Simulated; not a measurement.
**ZrS2 (model structure): convergence and level of theory in optics**

How far do the settings move the optical read-outs of ZrS2 (model structure)? The cell was made here by substitution or stacking, whether or not such a phase is known.

Method: DFT, PBE, plane-wave PAW, default files, scalar-relativistic, independent-particle optical response without local fields.

## (1) The starting structure

The cell holds 3 atoms: 1 Zr and 2 S. Cell: a = 3.536 Å, b = 3.536 Å, c = 29.703 Å, α = 90.0°, β = 90.0°, γ = 120.0°. All Ti replaced by Zr in a single layer of TiS2. Vacuum lies along c. The height across the vacuum is the one that the program set for its solve, not the one typed.

## (2) Relaxation

Spectra hang on bond lengths, so the cell is first brought to its minimum.

This step: DFT, PBE, plane-wave PAW, default files, scalar-relativistic, relaxation.

The input, input.yaml:

```yaml
crystal:
  lattice:
    - [3.53649189, 0.0, 0.0]
    - [-1.76824595, 3.06269182, 0.0]
    - [0.0, 0.0, 18.8475]
  atoms:
    - { symbol: Zr, position: [0.0, 0.0, 0.5] }
    - { symbol: S, position: [0.33333333, 0.66666667, 0.42170327] }
    - { symbol: S, position: [0.66666667, 0.33333333, 0.57829673] }
  periodic: [true, true, false]
kpoints:
  mp_grid: { grid: [9, 9, 1] }
scf:
  occupations: { method: fermi_dirac, width: 0.05 }
hamiltonian:
  xc: pbe
  pseudopotentials: { kind: paw }
output:
  forces: true
  stress: true
relax:
  f_tol: 0.02
  max_steps: 50
  cell: {}
```

Started as:

```
$ dft run input.yaml --threads 4 --pin off --max-ram 8192MiB --backend cpu --events-out ev --progress --plain --runs-dir out
```

Numbers of over 12 decimals in the logs are rounded to 6 here.

Log:

```text
[...]
F+E_penalty+E_count = -5992.64486199 eV   max|allowed force component| = 1.618e-3 eV/Å   (the final SCF, on the basis selected at the relaxed cell)
  cell:  # Å, volume = 349.4781 Å³
    - [3.685921, 3.0087269340080127e-9, 0]
    - [-1.842961, 3.192101, 0]
    - [0, 0, 29.702790]
  atoms:
    - { symbol: Zr, position: [0, 0, 0.317268] }
    - { symbol: S, position: [0.333333, 0.666667, 0.268523] }
    - { symbol: S, position: [0.666667, 0.333333, 0.366013] }
[key lines of the parts left out:]
SCF converged after 7 iterations
Free energy (F): -5992.644862 eV
Fermi energy:    -5.886145 eV
P = ½ c Tr σ = -0.0127 N/m
```

Run time: 3.7 s. Hardware: 4 threads of Intel Xeon 6975P-C (Granite Rapids), shared host; peak memory 0.64 GiB.

With the open boundary the program solves in a cell lengthened to 29.7 Å along the normal; volumes below are of that cell.

Step by step:

| step | energy less that of the first step (eV) | largest force component (eV/Å) | volume (Å³) |
| --- | --- | --- | --- |
| 1 | 0.0000 | 0.5146 | 321.72 |
| 2 | -0.1348 | 0.1668 | 349.31 |
| 3 | -0.1358 | 0.1086 | 351.16 |
| 4 | -0.1373 | 0.0010 | 349.48 |
| 5* | -0.1382 | 0.0016 | 349.48 |

Relaxation steps marked * repeat the geometry before them on a plane-wave basis chosen anew for their cell, so energy and pressure can jump there.

Forces are held to the 12 operations that the run works with; a distortion that breaks them can't arise in this run.

| cell as run | before | after | change |
| --- | --- | --- | --- |
| a (Å) | 3.536 | 3.686 | +4.2 % |
| b (Å) | 3.536 | 3.686 | +4.2 % |

The atoms that moved most (Å, along periodic axes as changes of fractional coordinates times the final cell, across vacuum about the mean position):

| atom | dx | dy | dz | length |
| --- | --- | --- | --- | --- |
| S3 | 0.000 | 0.000 | -0.028 | 0.028 |
| S2 | 0.000 | 0.000 | 0.028 | 0.028 |

Final coordinates:

```xyz
3
Lattice="3.6859 0.0000 0.0000 -1.8430 3.1921 0.0000 0.0000 0.0000 29.7028" Properties=species:S:1:pos:R:3
Zr    0.0000    0.0000    9.4238
S     0.0000    2.1281    7.9759
S     1.8430    1.0640   10.8716
```

The relaxation ends with a largest force component of 0.0016 eV/Å.

## (3) Spectrum

The spectrum is a sum over vertical transitions between filled and empty bands at the fixed density, so many empty bands are needed.

This step: DFT, PBE, plane-wave PAW, default files, scalar-relativistic, independent-particle optical response without local fields.

The input, input.yaml:

```yaml
crystal:
  lattice:
    - [3.6859212723, 3.0e-09, 0.0]
    - [-1.8429606388, 3.1921014567, 0.0]
    - [0.0, 0.0, 17.9]
  atoms:
    - { symbol: Zr, position: [0.0, 0.0, 0.5] }
    - { symbol: S, position: [0.3333333333, 0.6666666667, 0.4191141552] }
    - { symbol: S, position: [0.6666666667, 0.3333333333, 0.5808858448] }
kpoints:
  mp_grid: { grid: [8, 8, 1] }
scf:
  occupations: { method: fixed }
hamiltonian:
  xc: pbe
  pseudopotentials: { kind: paw }
output:
  optics:
    e_range: [0, 10]
    de: 0.05
    sigma: 0.05
    nscf_kmesh: { grid: [15, 15, 1] }
    bands: { spectra_wanted_up_to: 10 }
```

Log:

```text
[...]
Crystal: 3 atoms, lattice volume = 210.608 Å³
Basis set: ecut = 420 eV, 4115 PW (Γ)
Bands: 16, of which v1, the nominal top of the filled ones, is band 12 counted from 1 (11 counted from 0)
[...]
k-points: 10 of 64
[...]
SCF 1 converged in 9 iterations: F = -5992.644051 eV  dr2 = 6.49e-13
[...]
SCF converged after 9 iterations
Free energy (F): -5992.644051 eV
[...]
Fermi energy:    -2.138666 eV
[...]
(head of the table of spectra)
# eps_inf(xx yy zz) = 4.465321 4.465321 2.930042
# eps_inf_bands = all
# eps_inf_summed_bands(xx yy zz) = 4.437343 4.437343 2.899466
# eps_inf_completed(xx yy zz) = 4.465321 4.465321 2.930042
# k_sum = mesh_cells
# eps2_relative_error = 0.0010
# eps_inf_relative_error = 0.0041
# f_sum_n_eff(xx yy zz) = 18.472867 18.472867 18.379499 of n_electrons = 24.000000
# f_sum_n_eff_momentum_only(xx yy zz) = 20.472437 20.472437 20.471867
# n_bands = 33
# n_bands_set_by = photon_energy
# valid_up_to_ev = 13.675797
# evaluated_top_ev = 64.150000
# all_electron_strengths = true
# band_completion = completed
# lanczos_steps = 10
# wanted_up_to_ev = 10.000000
# change_inside_cells = 0.0012 (estimated)
```

It took 7 s on 4 threads; peak memory 0.84 GiB; 25 s of CPU time.

This step gave:

* static polarisability along x: 4.936 Å
* onset (0.5 % absorbance, or the direct gap if higher): 1.691 eV
* strongest absorbance peak: 2.368 eV
* peak absorbance: 20.07 %
* least direct gap on the mesh: 1.691 eV
* bands summed: 33
* spectra valid up to: 13.68 eV
* program's estimate of the k-sum error in Im epsilon: 0.1 %
* electrons in the f-sum: 18.47

The absorbance of the free sheet, E ∥ x or y has structure finer than the step of the table below, so its rows give means over 0.5 eV, whole bins alone (the curve runs from 0 to 10 eV). Peaks (eV: height): 2.35: 19.9, 4.15: 10.3, 5.05: 16.2, 5.70: 18.4, 6.25: 16.2, 7.55: 8.69, 9.05: 13.7.

Absorbance of the free sheet, E ∥ x or y against photon energy; means over each step:

photon energy (eV), absorbance of the free sheet, E ∥ x or y (%) and a bar from the least value:
```
      1.0        0.0 
      1.5        0.4 #
      2.0        6.8 ############
      2.5       13.1 #######################
      3.0        4.8 ########
      3.5        2.7 #####
      4.0        6.2 ###########
      4.5        7.6 #############
      5.0       13.6 ########################
      5.5       17.3 ##############################
      6.0       14.9 ##########################
      6.5       12.4 ######################
      7.0        7.0 ############
      7.5        6.5 ###########
      8.0        5.8 ##########
      8.5        6.6 ###########
      9.0       10.3 ##################
      9.5        8.8 ###############
```

## (4) Functional LDA

Another local or semilocal functional on the same cell shows how much of the result is the choice of functional.

This step: DFT, LDA, plane-wave PAW, default files, scalar-relativistic, independent-particle optical response without local fields.

Edit input.yaml of step 3 so:

```diff
@@ -14,3 +14,3 @@
 hamiltonian:
-  xc: pbe
+  xc: lda
   pseudopotentials: { kind: paw }
```

Log:

```text
[...]
Crystal: 3 atoms, lattice volume = 210.608 Å³
Basis set: ecut = 420 eV, 4115 PW (Γ)
Bands: 16, of which v1, the nominal top of the filled ones, is band 12 counted from 1 (11 counted from 0)
[...]
k-points: 10 of 64
[...]
SCF 1 converged in 10 iterations: F = -5821.071130 eV  dr2 = 5.70e-13
[...]
SCF converged after 10 iterations
Free energy (F): -5821.071130 eV
[...]
Fermi energy:    -2.305320 eV
[...]
(head of the table of spectra)
# eps_inf(xx yy zz) = 4.756670 4.756670 2.992784
# eps_inf_bands = all
# eps_inf_summed_bands(xx yy zz) = 4.729691 4.729691 2.963486
# eps_inf_completed(xx yy zz) = 4.756670 4.756670 2.992784
# k_sum = mesh_cells
# eps2_relative_error = 0.0010
# eps_inf_relative_error = 0.0040
# f_sum_n_eff(xx yy zz) = 18.494137 18.494137 18.406109 of n_electrons = 24.000000
# f_sum_n_eff_momentum_only(xx yy zz) = 20.618396 20.618396 20.633622
# n_bands = 33
# n_bands_set_by = photon_energy
# valid_up_to_ev = 13.619686
# evaluated_top_ev = 63.950000
# all_electron_strengths = true
# band_completion = completed
# lanczos_steps = 10
# wanted_up_to_ev = 10.000000
# change_inside_cells = 0.0010 (estimated)
```

Wall time 11 s (4 threads); peak memory 0.82 GiB; 31 s of CPU time.

This step gave:

```
static polarisability along x                         : 5.351 Å
onset (0.5 % absorbance, or the direct gap if higher) : 1.575 eV
strongest absorbance peak                             : 2.271 eV
peak absorbance                                       : 20.30 %
least direct gap on the mesh                          : 1.575 eV
spectra valid up to                                   : 13.62 eV
electrons in the f-sum                                : 18.49
```

The absorbance of the free sheet has structure finer than the step of the table below, so its rows give means over 0.5 eV, whole bins alone (the curve runs from 0 to 10 eV). Peaks (eV: height): base run 2.35: 19.9, 4.15: 10.3, 5.05: 16.2, 5.70: 18.4, 6.25: 16.2, 7.55: 8.69, 9.05: 13.7; functional LDA 2.25: 20.0, 4.00: 10.7, 5.60: 18.7, 6.20: 16.3, 7.50: 9.23, 9.05: 13.9.

The runs together. Absorbance of the free sheet against photon energy; means over each step:

| photon energy (eV) | base run (%) | functional LDA (%) |
| --- | --- | --- |
| 1.0 | 0 | 0 |
| 1.5 | 0.442 | 1.29 |
| 2.0 | 6.81 | 9.74 |
| 2.5 | 13.1 | 11.3 |
| 3.0 | 4.81 | 4.14 |
| 3.5 | 2.68 | 2.80 |
| 4.0 | 6.24 | 7.21 |
| 4.5 | 7.65 | 7.69 |
| 5.0 | 13.6 | 14.3 |
| 5.5 | 17.3 | 17.2 |
| 6.0 | 14.9 | 15.0 |
| 6.5 | 12.4 | 11.8 |
| 7.0 | 6.96 | 6.87 |
| 7.5 | 6.52 | 6.80 |
| 8.0 | 5.75 | 6.85 |
| 8.5 | 6.58 | 6.94 |
| 9.0 | 10.3 | 10.6 |
| 9.5 | 8.77 | 8.56 |

The static polarisability goes from 4.94 to 5.35 Å, the least direct gap goes from 1.69 to 1.58 eV, the onset goes from 1.69 to 1.58 eV and the strongest peak goes from 2.37 to 2.27 eV, at 1.6 times the base run's time.

## (5) What came out

| Item | Value |
| --- | --- |
| static polarisability along x | 4.94 Å |
| onset (0.5 % absorbance, or the direct gap if higher) | 1.69 eV |
| strongest absorbance peak | 2.37 eV |
| peak absorbance | 20.1 % |

In words: The static polarisability moves in “functional LDA” (+8 %). In the base run the highest peak of the absorbance is 20.1 % of normally incident light, at 2.37 eV (E ∥ x, up to 10 eV). Excitons and phonon-assisted transitions are missing, and so are local fields; PBE gaps are as a rule too small, which pulls the onset down and the polarisability up. In the base run ε includes the program's bounded estimate of what the bands above those summed add. In the base run the cell is 17.9 Å high, and the in-plane polarisability is (ε − 1) times that height over 4π; a run in another cell uses its own height.

[Logs are printed without paths, hosts, clocks, repeated set-up lines and the standing remarks that a program may print on its own settings, such as how far it seeks lower states.]

[Hosts, paths, dates, database ids (printed as entryN), source tags and the programs' standing remarks are cut or masked in the printed files.]
